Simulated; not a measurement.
An input for the program (HfO2 (P2_1/c)):

```yaml
crystal:
  lattice:
    - [5.118, 0.0, 0.0]
    - [0.0, 5.1857, 0.0]
    - [-0.8586630598, 0.0, 5.2138671406]
  atoms:
    - { symbol: Hf, position: [0.2755, 0.0397, 0.208] }
    - { symbol: Hf, position: [0.7245, 0.5397, 0.292] }
    - { symbol: Hf, position: [0.7245, 0.9603, 0.792] }
    - { symbol: Hf, position: [0.2755, 0.4603, 0.708] }
    - { symbol: O, position: [0.4487, 0.7581, 0.4801] }
    - { symbol: O, position: [0.5513, 0.2581, 0.0199] }
    - { symbol: O, position: [0.5513, 0.2419, 0.5199] }
    - { symbol: O, position: [0.4487, 0.7419, 0.9801] }
    - { symbol: O, position: [0.0742, 0.3316, 0.3467] }
    - { symbol: O, position: [0.9258, 0.8316, 0.1533] }
    - { symbol: O, position: [0.9258, 0.6684, 0.6533] }
    - { symbol: O, position: [0.0742, 0.1684, 0.8467] }
kpoints:
  mp_grid: { grid: [4, 4, 4] }
hamiltonian:
  xc: pbe
scf:
  occupations: { method: fermi_dirac, width: 0.02 }
relax:
  f_tol: 0.01
  max_steps: 60
  cell: {}
```

```sh
dft run input.yaml --threads 3 --pin off --max-ram 92160MiB --backend cuda --events-out ev --progress --plain --runs-dir out --devices 1 --max-vram 13GiB
```

Q: Estimate wall time and host memory on 1 × NVIDIA H100 80GB HBM3 (shared by 6 runs) with 3 threads of AMD EPYC 7R13 (Zen 3), shared host.

It took 17 s; on shared hardware allow 8.6 s to 34 s. Peak host memory was 0.97 GiB. The sizes that set the cost: 2773 plane waves a state, 30 irreducible k points and 56 SCF cycles.

[Paths, hosts, dates, memory and timing lines, banners, echoed tables and standing remarks are left out of the program output.]

[Logs are printed without paths, hosts, clocks, repeated set-up lines and the standing remarks that a program may print on its own settings, such as how far it seeks lower states.]

[Runs of the session that timed out or met a known fault of the program may be left out.]

[Cells called generated may have been cut or substituted from an entry of the Crystallography Open Database or the Materials Project.]

[Hosts, paths, dates, database ids (printed as entryN), source tags and the programs' standing remarks are cut or masked in the printed files.]
